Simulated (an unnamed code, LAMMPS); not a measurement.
**Glassy 52SiO2-22K2O-22Na2O-4BeO (mol %) (80 atoms) in motion**

Wanted: a short trajectory of glassy 52SiO2-22K2O-22Na2O-4BeO (mol %) (80 atoms) with its pair distributions.

Program: the unnamed code. Level of theory: Kohn-Sham DFT, PBE, PAW (set soft_2), plane waves. Results are calculated unless marked as measured.

### Step 1. The structure

The cell holds 80 atoms: 14 Si, 12 K, 12 Na, 1 Be and 41 O. Cell: a = 10.569 Å, b = 10.569 Å, c = 10.569 Å, α = 90.0°, β = 90.0°, γ = 90.0°. 80 atoms (14 Si, 12 K, 12 Na, 1 Be, 41 O) placed at random at 2.53 g/cm³, melted at 4000 K for 10 ps at fixed volume with the Morse and Coulomb pair potential with partial charges (Pedone, Malavasi, Menziani, Cormack and Segre, J. Phys. Chem. B 110, 11780 (2006)). Quenched from 4000 K to 300 K at 200 K/ps and fixed volume, held 10 ps at zero pressure.

Limits known from the start: The quench rate of 200 K/ps far exceeds what a furnace or splat quench reaches, so expect more defects and frozen-in strain than in a real sample. The network of bonds at the start is that of the classical potential that made the cell. The Brillouin zone is sampled at Γ only, in a cell whose shortest periodic width is 11 Å.

### Step 2. Making the structure

A classical potential supplies the starting structure, since it reaches far longer times than DFT.

This step: classical MD, Morse and Coulomb pair potential with partial charges (Pedone, Malavasi, Menziani, Cormack and Segre, J. Phys. Chem. B 110, 11780 (2006)) (LAMMPS 22 Jul 2025 - Update 4).

Input file in.lmp:

```
# melt-quench of Si14K12Na12Be1O41
units metal
atom_style charge
boundary p p p
region box block 0 10.5833 0 10.5833 0 10.5833
create_box 5 box
mass 1 28.0850   # Si
mass 2 39.0983   # K
mass 3 22.9898   # Na
mass 4 9.0122   # Be
mass 5 15.9990   # O
create_atoms 1 random 14 148277 NULL overlap 1.5 maxtry 2000
create_atoms 2 random 12 148284 NULL overlap 1.5 maxtry 2000
create_atoms 3 random 12 148291 NULL overlap 1.5 maxtry 2000
create_atoms 4 random 1 148298 NULL overlap 1.5 maxtry 2000
create_atoms 5 random 41 148305 NULL overlap 1.5 maxtry 2000
pair_style hybrid/overlay pedone 5.5 coul/long 8.0
pair_coeff * * coul/long
pair_coeff 1 5 pedone 0.340554 2.006700 2.100000 1   # Si-O
pair_coeff 2 5 pedone 0.011612 2.062605 3.305308 5   # K-O
pair_coeff 3 5 pedone 0.023363 1.763867 3.006315 5   # Na-O
pair_coeff 4 5 pedone 0.239919 2.527420 1.815405 1   # Be-O
pair_coeff 5 5 pedone 0.042395 1.379316 3.618701 22   # O-O
set type 1 charge 2.4
set type 2 charge 0.6
set type 3 charge 0.6
set type 4 charge 1.2
set type 5 charge -1.2
kspace_style pppm 1.0e-4
neigh_modify delay 0 every 1 check yes
thermo_style custom step time temp pe press density
thermo_modify norm yes
timestep 0.002
thermo 100
# [... 15 lines left out ...]
fix md all nvt temp 4000 300 0.2
run 9250 post no
unfix md
thermo 1666
fix md all npt temp 300 300 0.2 iso 0 0 2
run 5000 post no
unfix md
write_dump all custom glass.dump id type xs ys zs modify sort id
```

Run with:

```
> lmp -in in.lmp -log none -nocite
```

Numbers of over 12 decimals in the logs are rounded to 6 here.

The program printed:

```text
LAMMPS (22 Jul 2025 - Update 4)
Created orthogonal box = (0 0 0) to (10.5833 10.5833 10.5833)
Created 14 atoms
Created 12 atoms
Created 12 atoms
Created 1 atoms
Created 41 atoms
PPPM initialization ...
  G vector (1/distance) = 0.36807176
  grid = 10 10 10
  estimated relative force accuracy = 8.3312485e-05
   Step          Time           Temp          PotEng         Press         Density
         0   0              0             -1.5415674      493351.03      2.5260042
        91   0.182          0             -11.09274      -1386.8181      2.5260042
Minimization stats:
  Stopping criterion = energy tolerance
  Energy initial, next-to-last, final =
     -1.54156741804819  -11.0916733758724  -11.0927400219558
  Force two-norm initial, final = 228.61145 1.712935
  Iterations, force evaluations = 91 127
   Step          Time           Temp          PotEng         Press         Density
[... 7 lines left out ...]
      2499   4.998          4239.1157     -10.549241      60629.898      2.5260042
      3332   6.664          3725.488      -10.622774      69740.805      2.5260042
      4165   8.33           3107.0246     -10.607428      98376.613      2.5260042
      4998   9.996          4258.8449     -10.533385      78912.119      2.5260042
      5831   11.662         3110.5407     -10.507225      48482.376      2.5260042
[... 1 line left out ...]
   Step          Time           Temp          PotEng         Press         Density
[... 12 lines left out ...]
   Step          Time           Temp          PotEng         Press         Density
[... 1 line left out ...]
     16660   33.32          294.17368     -11.130398      8339.9169      2.5023178
     18326   36.652         292.93221     -11.128212      18205.016      2.5437174
     19992   39.984         307.29398     -11.138622      2684.3054      2.5443959
     20250   40.5           370.27053     -11.13194       95.176235      2.5362928
```

### Step 3. Dynamics started at 300 K

A Nosé–Hoover thermostat steers the temperature while disturbing the dynamics little. The time step is 1.0 fs.

Input file input.yaml:

```yaml
crystal:
  lattice:
    - [10.56897, 0.0, 0.0]
    - [0.0, 10.56897, 0.0]
    - [0.0, 0.0, 10.56897]
  atoms:
    - { symbol: Si, position: [0.96545, 0.21464, 0.73911] }
    - { symbol: Si, position: [0.86635, 0.35099, 0.99107] }
    - { symbol: Si, position: [0.82059, 0.21406, 0.48231] }
    - { symbol: Si, position: [0.11564, 0.6665, 0.46681] }
    - { symbol: Si, position: [0.55069, 0.94803, 0.76473] }
    - { symbol: Si, position: [0.40142, 0.2564, 0.23767] }
    - { symbol: Si, position: [0.4004, 0.17909, 0.65011] }
    - { symbol: Si, position: [0.36234, 0.52753, 0.37043] }
    - { symbol: Si, position: [0.73293, 0.92936, 0.51512] }
    - { symbol: Si, position: [0.41445, 0.73451, 0.13978] }
    - { symbol: Si, position: [0.46011, 0.67373, 0.84659] }
    - { symbol: Si, position: [0.67504, 0.80677, 0.24239] }
    - { symbol: Si, position: [0.18118, 0.91303, 0.04048] }
    - { symbol: Si, position: [0.74521, 0.58387, 0.83383] }
    - { symbol: K, position: [0.08706, 0.57382, 0.84549] }
    - { symbol: K, position: [0.61201, 0.06695, 0.1189] }
    - { symbol: K, position: [0.63384, 0.24983, 0.8073] }
    - { symbol: K, position: [0.94035, 0.68526, 0.08245] }
    - { symbol: K, position: [0.73216, 0.57467, 0.44754] }
    - { symbol: K, position: [0.20709, 0.88315, 0.72574] }
    - { symbol: K, position: [0.86164, 0.43594, 0.27424] }
    - { symbol: K, position: [0.87338, 0.96863, 0.96719] }
    - { symbol: K, position: [0.06619, 0.0156, 0.50289] }
    - { symbol: K, position: [0.13564, 0.24157, 0.1129] }
    - { symbol: K, position: [0.42888, 0.78157, 0.52819] }
    - { symbol: K, position: [0.61837, 0.43372, 0.15562] }
    - { symbol: Na, position: [0.8794, 0.67974, 0.60897] }
    - { symbol: Na, position: [0.94943, 0.46609, 0.61562] }
    - { symbol: Na, position: [0.51952, 0.4601, 0.64611] }
    - { symbol: Na, position: [0.25554, 0.96312, 0.30177] }
    - { symbol: Na, position: [0.89305, 0.07807, 0.24204] }
    - { symbol: Na, position: [0.43806, 0.12769, 0.96353] }
    - { symbol: Na, position: [0.25067, 0.41162, 0.68067] }
    - { symbol: Na, position: [0.16889, 0.25672, 0.41475] }
    - { symbol: Na, position: [0.34407, 0.41152, 0.92254] }
    - { symbol: Na, position: [0.95447, 0.85723, 0.77785] }
    - { symbol: Na, position: [0.97765, 0.8428, 0.29399] }
    - { symbol: Na, position: [0.21906, 0.13394, 0.79208] }
    - { symbol: Be, position: [0.58, 0.25452, 0.43231] }
    - { symbol: O, position: [0.25998, 0.02024, 0.96378] }
    - { symbol: O, position: [0.47118, 0.81816, 0.79185] }
    - { symbol: O, position: [0.66348, 0.85397, 0.39888] }
    - { symbol: O, position: [0.45769, 0.04903, 0.71428] }
    - { symbol: O, position: [0.53208, 0.21568, 0.301] }
    - { symbol: O, position: [0.30166, 0.15264, 0.2541] }
    - { symbol: O, position: [0.76252, 0.07572, 0.47219] }
    - { symbol: O, position: [0.86399, 0.22528, 0.62574] }
    - { symbol: O, position: [0.41824, 0.29105, 0.09459] }
    - { symbol: O, position: [0.98695, 0.62986, 0.39292] }
    - { symbol: O, position: [0.15704, 0.80846, 0.4271] }
    - { symbol: O, position: [0.08618, 0.65887, 0.61781] }
    - { symbol: O, position: [0.86599, 0.86576, 0.53809] }
    - { symbol: O, position: [0.63163, 0.01035, 0.87902] }
    - { symbol: O, position: [0.78059, 0.46603, 0.92066] }
    - { symbol: O, position: [0.5036, 0.23666, 0.55644] }
    - { symbol: O, position: [0.77529, 0.89651, 0.18948] }
    - { symbol: O, position: [0.47285, 0.54152, 0.46302] }
    - { symbol: O, position: [0.36206, 0.60234, 0.7713] }
    - { symbol: O, position: [0.69979, 0.65825, 0.2271] }
    - { symbol: O, position: [0.98879, 0.42246, 0.03444] }
    - { symbol: O, position: [0.23053, 0.57124, 0.42836] }
    - { symbol: O, position: [0.59339, 0.61169, 0.83745] }
    - { symbol: O, position: [0.38442, 0.62525, 0.25492] }
    - { symbol: O, position: [0.76879, 0.53213, 0.68976] }
    - { symbol: O, position: [0.6418, 0.91476, 0.64311] }
    - { symbol: O, position: [0.90336, 0.26216, 0.87034] }
    - { symbol: O, position: [0.07173, 0.32003, 0.7091] }
    - { symbol: O, position: [0.10272, 0.81547, 0.95536] }
    - { symbol: O, position: [0.26729, 0.14286, 0.58724] }
    - { symbol: O, position: [0.71754, 0.31802, 0.44364] }
    - { symbol: O, position: [0.39281, 0.27194, 0.7686] }
    - { symbol: O, position: [0.4271, 0.67337, 0.00414] }
    - { symbol: O, position: [0.7934, 0.26837, 0.09013] }
    - { symbol: O, position: [0.28271, 0.82032, 0.12505] }
    - { symbol: O, position: [0.00638, 0.07215, 0.75476] }
    - { symbol: O, position: [0.35902, 0.3854, 0.31755] }
    - { symbol: O, position: [0.8176, 0.70216, 0.8656] }
    - { symbol: O, position: [0.53312, 0.81465, 0.18067] }
    - { symbol: O, position: [0.95462, 0.22347, 0.40088] }
    - { symbol: O, position: [0.07839, 0.96187, 0.14916] }
kpoints:
  mp_grid: { grid: [1, 1, 1] }
hamiltonian:
  xc: pbe
scf:
  occupations: { method: fixed }
output:
  forces: true
md:
  timestep: 1.0
  n_steps: 246
  ensemble: nvt_nose_hoover
  temperature: 300
  initial_velocities: maxwell_boltzmann
  seed: 8515
```

Run with:

```
> dft run input.yaml --threads 4 --pin off --max-ram 8192MiB --backend cpu --events-out ev --progress --plain --runs-dir out
```

The program printed:

```text
Warning: md: disabling space-group detection — thermal motion breaks the input geometry's symmetry, so no spatial operation reduces the k-mesh or symmetrises the density; time reversal is kept, so that k and −k are solved as one point where they differ and the mesh holds both, and exact exchange and, on two spinor components, a DFT+U term hold to it where the run has them: [...]
Engine: dft, x86_64-unknown-linux-gnu
Pseudopotentials: kind: paw
Pseudopotential: Si, paw, valence charge 4, recommended cutoff 420 eV (normal), Si.paw
Pseudopotential: K, paw, valence charge 9, recommended cutoff 420 eV (normal), K.paw
Pseudopotential: Na, paw, valence charge 9, recommended cutoff 420 eV (normal), Na.paw
Pseudopotential: Be, paw, valence charge 2, recommended cutoff 420 eV (normal), Be.paw
Pseudopotential: O, paw, valence charge 6, recommended cutoff 420 eV (normal), O.paw
[... 5 lines on functional and potentials left out ...]
Crystal: 80 atoms, lattice volume = 1180.587 Å³
Basis set: ecut = 420 eV, 22983 PW (Γ), exchange–correlation on 144×144×144 points (8 copies of the dense FFT grid, shifted against one another)
Bands: 340, of which v1, the nominal top of the filled ones, is band 260 counted from 1 (259 counted from 0)
Symmetry: 1 space group operations
k-points: 1
[... 11 lines on functional and potentials left out ...]
Initial density: superposition of atomic densities (neutral atoms: chi_scale 0, normalization atom), corrected by the library's trained network
Initial wavefunctions: pseudopotential atomic-orbital guess
Functional: x = pbe(κ = 0.804, μ = 0.219515), c = pbe(β = 0.066725)
SCF iter   1: F=—  HF=-68623.078825 eV  |F-HF|=—  |Δ(HF+E_count)|=         —  Δρ=1.94e-3  dr2=8.14e-2  ethr=1.77e-3  ⟨swp⟩=6.0  Hψ=1093  notcnv=0  defer=78
preconditioner: auto → Resta (q_TF=auto, 2.380 Å⁻¹)  ε∞=2.7  [insulator: Δε(μ)=3.012 eV  Ē_g=17.755 eV  n_scr=256 (ndim 8)  ℏωp=23.5 eV  f_vac=0.130  ε∞_Penn≈2.7]
SCF iter   2: F=—  HF=-68623.077936 eV  |F-HF|=—  |Δ(HF+E_count)|=   8.89e-4  Δρ=1.02e-3  dr2=1.97e-2  ethr=1.56e-5  ⟨swp⟩=3.0  Hψ=533  notcnv=0  defer=78
SCF iter   3: F=—  HF=-68623.077170 eV  |F-HF|=—  |Δ(HF+E_count)|=   7.66e-4  Δρ=5.20e-4  dr2=5.37e-3  ethr=3.78e-6  ⟨swp⟩=2.0  Hψ=451  notcnv=0  defer=77
automatic band count: iteration 3 solves 339 bands in place of 340: the levels show a gap, and the empty bands left out lie too high to hold charge; the band table lists the bands solved (type scf.n_extra_bands for more)
SCF iter   4: F=—  HF=-68623.076586 eV  |F-HF|=—  |Δ(HF+E_count)|=   5.84e-4  Δρ=1.96e-4  dr2=5.42e-4  ethr=1.03e-6  ⟨swp⟩=2.0  Hψ=451  notcnv=0  defer=77
SCF iter   5: F=—  HF=-68623.076586 eV  |F-HF|=—  |Δ(HF+E_count)|=   3.81e-8  Δρ=8.96e-5  dr2=1.00e-4  ethr=1.04e-7  ⟨swp⟩=2.0  Hψ=449  notcnv=0  defer=77
SCF iter   6: F=—  HF=-68623.076593 eV  |F-HF|=—  |Δ(HF+E_count)|=   7.40e-6  Δρ=4.83e-5  dr2=2.22e-5  ethr=1.93e-8  ⟨swp⟩=2.0  Hψ=467  notcnv=0  defer=74
SCF iter   7: F=—  HF=-68623.077882 eV  |F-HF|=—  |Δ(HF+E_count)|=   1.29e-3  Δρ=1.33e-5  dr2=1.85e-6  ethr=4.26e-9  ⟨swp⟩=2.0  Hψ=597  notcnv=0  defer=72
SCF iter   8: F=—  HF=-68623.077884 eV  |F-HF|=—  |Δ(HF+E_count)|=   1.74e-6  Δρ=8.70e-6  dr2=7.38e-7  ethr=3.56e-10  ⟨swp⟩=2.0  Hψ=467  notcnv=0  defer=72
SCF iter   9: F=-68623.077884 eV  HF=-68623.077884 eV  |F-HF|=2.88e-8  |Δ(HF+E_count)|=   2.07e-9  Δρ=1.74e-6  dr2=3.36e-8  ethr=1.54e-11  ⟨swp⟩=3.0  Hψ=1112  notcnv=0
SCF 1 converged in 9 iterations: F = -68623.077884 eV  dr2 = 3.36e-8
  greatest PAW one-centre occupation: 1.000 electrons in one spin orbital (limit 2), on the Na atom at site 26 (counted from 0), in its partial waves of l = 1
md step     0: t =     0.00 fs  T =   300.0 K  F+E_penalty+E_count = -68623.07788389 eV  E_kin = 3.063462 eV  conserved = -68620.01442191 eV  (9 SCF iters)
[... from here on, the SCF cycles and remarks between the steps are left out ...]
md step     1: t =     1.00 fs  T =   300.6 K  F+E_penalty+E_count = -68623.08483137 eV  E_kin = 3.069961 eV  conserved = -68620.01486987 eV  (8 SCF iters)
md step     2: t =     2.00 fs  T =   313.1 K  F+E_penalty+E_count = -68623.21336187 eV  E_kin = 3.196960 eV  conserved = -68620.01639720 eV  (8 SCF iters)
md step     3: t =     3.00 fs  T =   335.0 K  F+E_penalty+E_count = -68623.43974660 eV  E_kin = 3.421062 eV  conserved = -68620.01864307 eV  (8 SCF iters)
md step     4: t =     4.00 fs  T =   363.1 K  F+E_penalty+E_count = -68623.72866083 eV  E_kin = 3.707389 eV  conserved = -68620.02110468 eV  (8 SCF iters)
md step     5: t =     5.00 fs  T =   393.4 K  F+E_penalty+E_count = -68624.04089503 eV  E_kin = 4.017131 eV  conserved = -68620.02329721 eV  (4 SCF iters)
md step     6: t =     6.00 fs  T =   422.6 K  F+E_penalty+E_count = -68624.34086132 eV  E_kin = 4.314927 eV  conserved = -68620.02488511 eV  (4 SCF iters)
md step     7: t =     7.00 fs  T =   447.9 K  F+E_penalty+E_count = -68624.60194182 eV  E_kin = 4.574171 eV  conserved = -68620.02573684 eV  (3 SCF iters)
md step     8: t =     8.00 fs  T =   468.0 K  F+E_penalty+E_count = -68624.80879774 eV  E_kin = 4.779369 eV  conserved = -68620.02589970 eV  (4 SCF iters)
md step     9: t =     9.00 fs  T =   482.4 K  F+E_penalty+E_count = -68624.95686381 eV  E_kin = 4.925701 eV  conserved = -68620.02553946 eV  (3 SCF iters)
md step    10: t =    10.00 fs  T =   491.3 K  F+E_penalty+E_count = -68625.04996824 eV  E_kin = 5.016732 eV  conserved = -68620.02486457 eV  (8 SCF iters)
md step    11: t =    11.00 fs  T =   495.7 K  F+E_penalty+E_count = -68625.09724323 eV  E_kin = 5.061386 eV  conserved = -68620.02405671 eV  (4 SCF iters)
md step    12: t =    12.00 fs  T =   496.6 K  F+E_penalty+E_count = -68625.11028379 eV  E_kin = 5.071129 eV  conserved = -68620.02324365 eV  (4 SCF iters)
md step    13: t =    13.00 fs  T =   495.3 K  F+E_penalty+E_count = -68625.10107989 eV  E_kin = 5.057893 eV  conserved = -68620.02249969 eV  (3 SCF iters)
md step    14: t =    14.00 fs  T =   492.9 K  F+E_penalty+E_count = -68625.08079225 eV  E_kin = 5.032832 eV  conserved = -68620.02185333 eV  (4 SCF iters)
md step    15: t =    15.00 fs  T =   490.2 K  F+E_penalty+E_count = -68625.05913724 eV  E_kin = 5.005669 eV  conserved = -68620.02131719 eV  (4 SCF iters)
md step    16: t =    16.00 fs  T =   488.1 K  F+E_penalty+E_count = -68625.04403677 eV  E_kin = 4.984320 eV  conserved = -68620.02090899 eV  (3 SCF iters)
md step    17: t =    17.00 fs  T =   487.2 K  F+E_penalty+E_count = -68625.04130564 eV  E_kin = 4.974580 eV  conserved = -68620.02064918 eV  (4 SCF iters)
md step    18: t =    18.00 fs  T =   487.7 K  F+E_penalty+E_count = -68625.05432131 eV  E_kin = 4.979792 eV  conserved = -68620.02055670 eV  (3 SCF iters)
md step    19: t =    19.00 fs  T =   489.7 K  F+E_penalty+E_count = -68625.08379392 eV  E_kin = 5.000637 eV  conserved = -68620.02063301 eV  (3 SCF iters)
md step    20: t =    20.00 fs  T =   493.1 K  F+E_penalty+E_count = -68625.12779922 eV  E_kin = 5.035179 eV  conserved = -68620.02085197 eV  (8 SCF iters)
md step    21: t =    21.00 fs  T =   497.4 K  F+E_penalty+E_count = -68625.18216585 eV  E_kin = 5.079251 eV  conserved = -68620.02117054 eV  (4 SCF iters)
md step    22: t =    22.00 fs  T =   502.1 K  F+E_penalty+E_count = -68625.24117270 eV  E_kin = 5.127139 eV  conserved = -68620.02154130 eV  (4 SCF iters)
md step    23: t =    23.00 fs  T =   506.5 K  F+E_penalty+E_count = -68625.29839365 eV  E_kin = 5.172436 eV  conserved = -68620.02191765 eV  (3 SCF iters)
[...]
md step   239: t =   239.00 fs  T =   330.6 K  F+E_penalty+E_count = -68627.59518965 eV  E_kin = 3.376320 eV  conserved = -68620.02652136 eV  (3 SCF iters)
md step   240: t =   240.00 fs  T =   333.9 K  F+E_penalty+E_count = -68627.63903886 eV  E_kin = 3.409217 eV  conserved = -68620.02683234 eV  (8 SCF iters)
md step   241: t =   241.00 fs  T =   337.6 K  F+E_penalty+E_count = -68627.68884126 eV  E_kin = 3.447902 eV  conserved = -68620.02719509 eV  (4 SCF iters)
md step   242: t =   242.00 fs  T =   341.4 K  F+E_penalty+E_count = -68627.73887494 eV  E_kin = 3.486694 eV  conserved = -68620.02754785 eV  (4 SCF iters)
md step   243: t =   243.00 fs  T =   344.7 K  F+E_penalty+E_count = -68627.78355749 eV  E_kin = 3.520057 eV  conserved = -68620.02784299 eV  (3 SCF iters)
md step   244: t =   244.00 fs  T =   347.0 K  F+E_penalty+E_count = -68627.81824163 eV  E_kin = 3.543395 eV  conserved = -68620.02804708 eV  (3 SCF iters)
md step   245: t =   245.00 fs  T =   348.0 K  F+E_penalty+E_count = -68627.83981379 eV  E_kin = 3.553653 eV  conserved = -68620.02813002 eV  (4 SCF iters)
md step   246: t =   246.00 fs  T =   347.6 K  F+E_penalty+E_count = -68627.84709470 eV  E_kin = 3.549707 eV  conserved = -68620.02807844 eV  (8 SCF iters)
SCF converged after 8 iterations
Free energy (F): -68627.847095 eV
Harris-Foulkes:  -68627.847095 eV  (|F-HF|=6.72e-9)
Internal energy: -68627.847095 eV  (E = F + TS)
E sigma→0 (E₀):  -68627.847095 eV
Fermi energy:    4.397144 eV
--- Per-component energies (eV) ---
  E_band       = -4364.170225
  E_kinetic    = 12459.867933
  E_local      = -40904.954733  (includes V_loc(G=0)·N_el)
  E_nonlocal   = 3845.867732
  E_hartree    = 14887.780844
  E_xc         = -5967.250482
  E_vxc        = -7194.436115  (∫ρ·V_xc dr)
  E_paw        = -26279.621512  (= ΣΔE_a)
  E_vpaw       = -2346.179576  (= ΣTr[D̂ρ^β])
  E_aug_tail   = 0.102152  (compensation charges beyond the density's cutoff)
  E_ewald      = -26669.639029
  E_smearing   = -0.000000  (= −TS)
  E_closure    = -0.000000  (closes the sum)
  Σ components = -68627.847095   (vs F -68627.847095, Δ=0.00e0)
--- Forces (eV/Å), atoms counted from 1 ---
  atom   1  Si     0.92031155    -0.69700894     0.19607341
  atom   2  Si     1.70110087     1.19087717     0.72013745
  atom   3  Si     0.73985183     1.05966522     0.02773635
  atom   4  Si    -0.92934984     0.77022104     0.16930229
  atom   5  Si    -1.22679261     1.25595998     2.25800375
  atom   6  Si    -1.63356114    -0.56341899    -0.78247320
  atom   7  Si     0.34863490     0.03882255     1.89399540
  atom   8  Si     2.36326949     1.78219827    -1.40931715
  atom   9  Si     0.69177308    -1.44402032    -0.13390354
  atom  10  Si    -0.92086536    -0.38919623     0.64402420
  atom  11  Si     2.28221376    -0.77675912     0.64561132
  atom  12  Si     0.79812099     2.43544206     1.00585942
  atom  13  Si    -1.69130210    -0.05719205    -0.72664214
  atom  14  Si     0.20643428    -0.06325362     0.60104187
[...]
atom  79  O     -0.73292484    -0.02207251     0.50989909
  atom  80  O      0.04705815    -0.23774282    -0.00653798
  max |Σ_I F_I| component: 3.33e-5 eV/Å
--- MD trajectory: 246 steps, t = 0.0 → 246.0 fs ---
  final state: T = 347.6 K   F+E_penalty+E_count = -68627.84709470 eV   E_kin = 3.549707 eV
  conserved energy: peak-to-peak 1.437e-2 eV (1.797e-4 eV/atom) over 246.0 fs
```

Elapsed: 16 min, on 4 threads of AMD EPYC 7R43, shared host; peak memory 1.5 GiB.

The program notes that it switched symmetry off.

[end of part 1 of 3]

[Logs are printed without paths, hosts, clocks, repeated set-up lines and the standing remarks that a program may print on its own settings, such as how far it seeks lower states.]

[Hosts, paths, dates, database ids (printed as entryN), source tags and the programs' standing remarks are cut or masked in the printed files.]
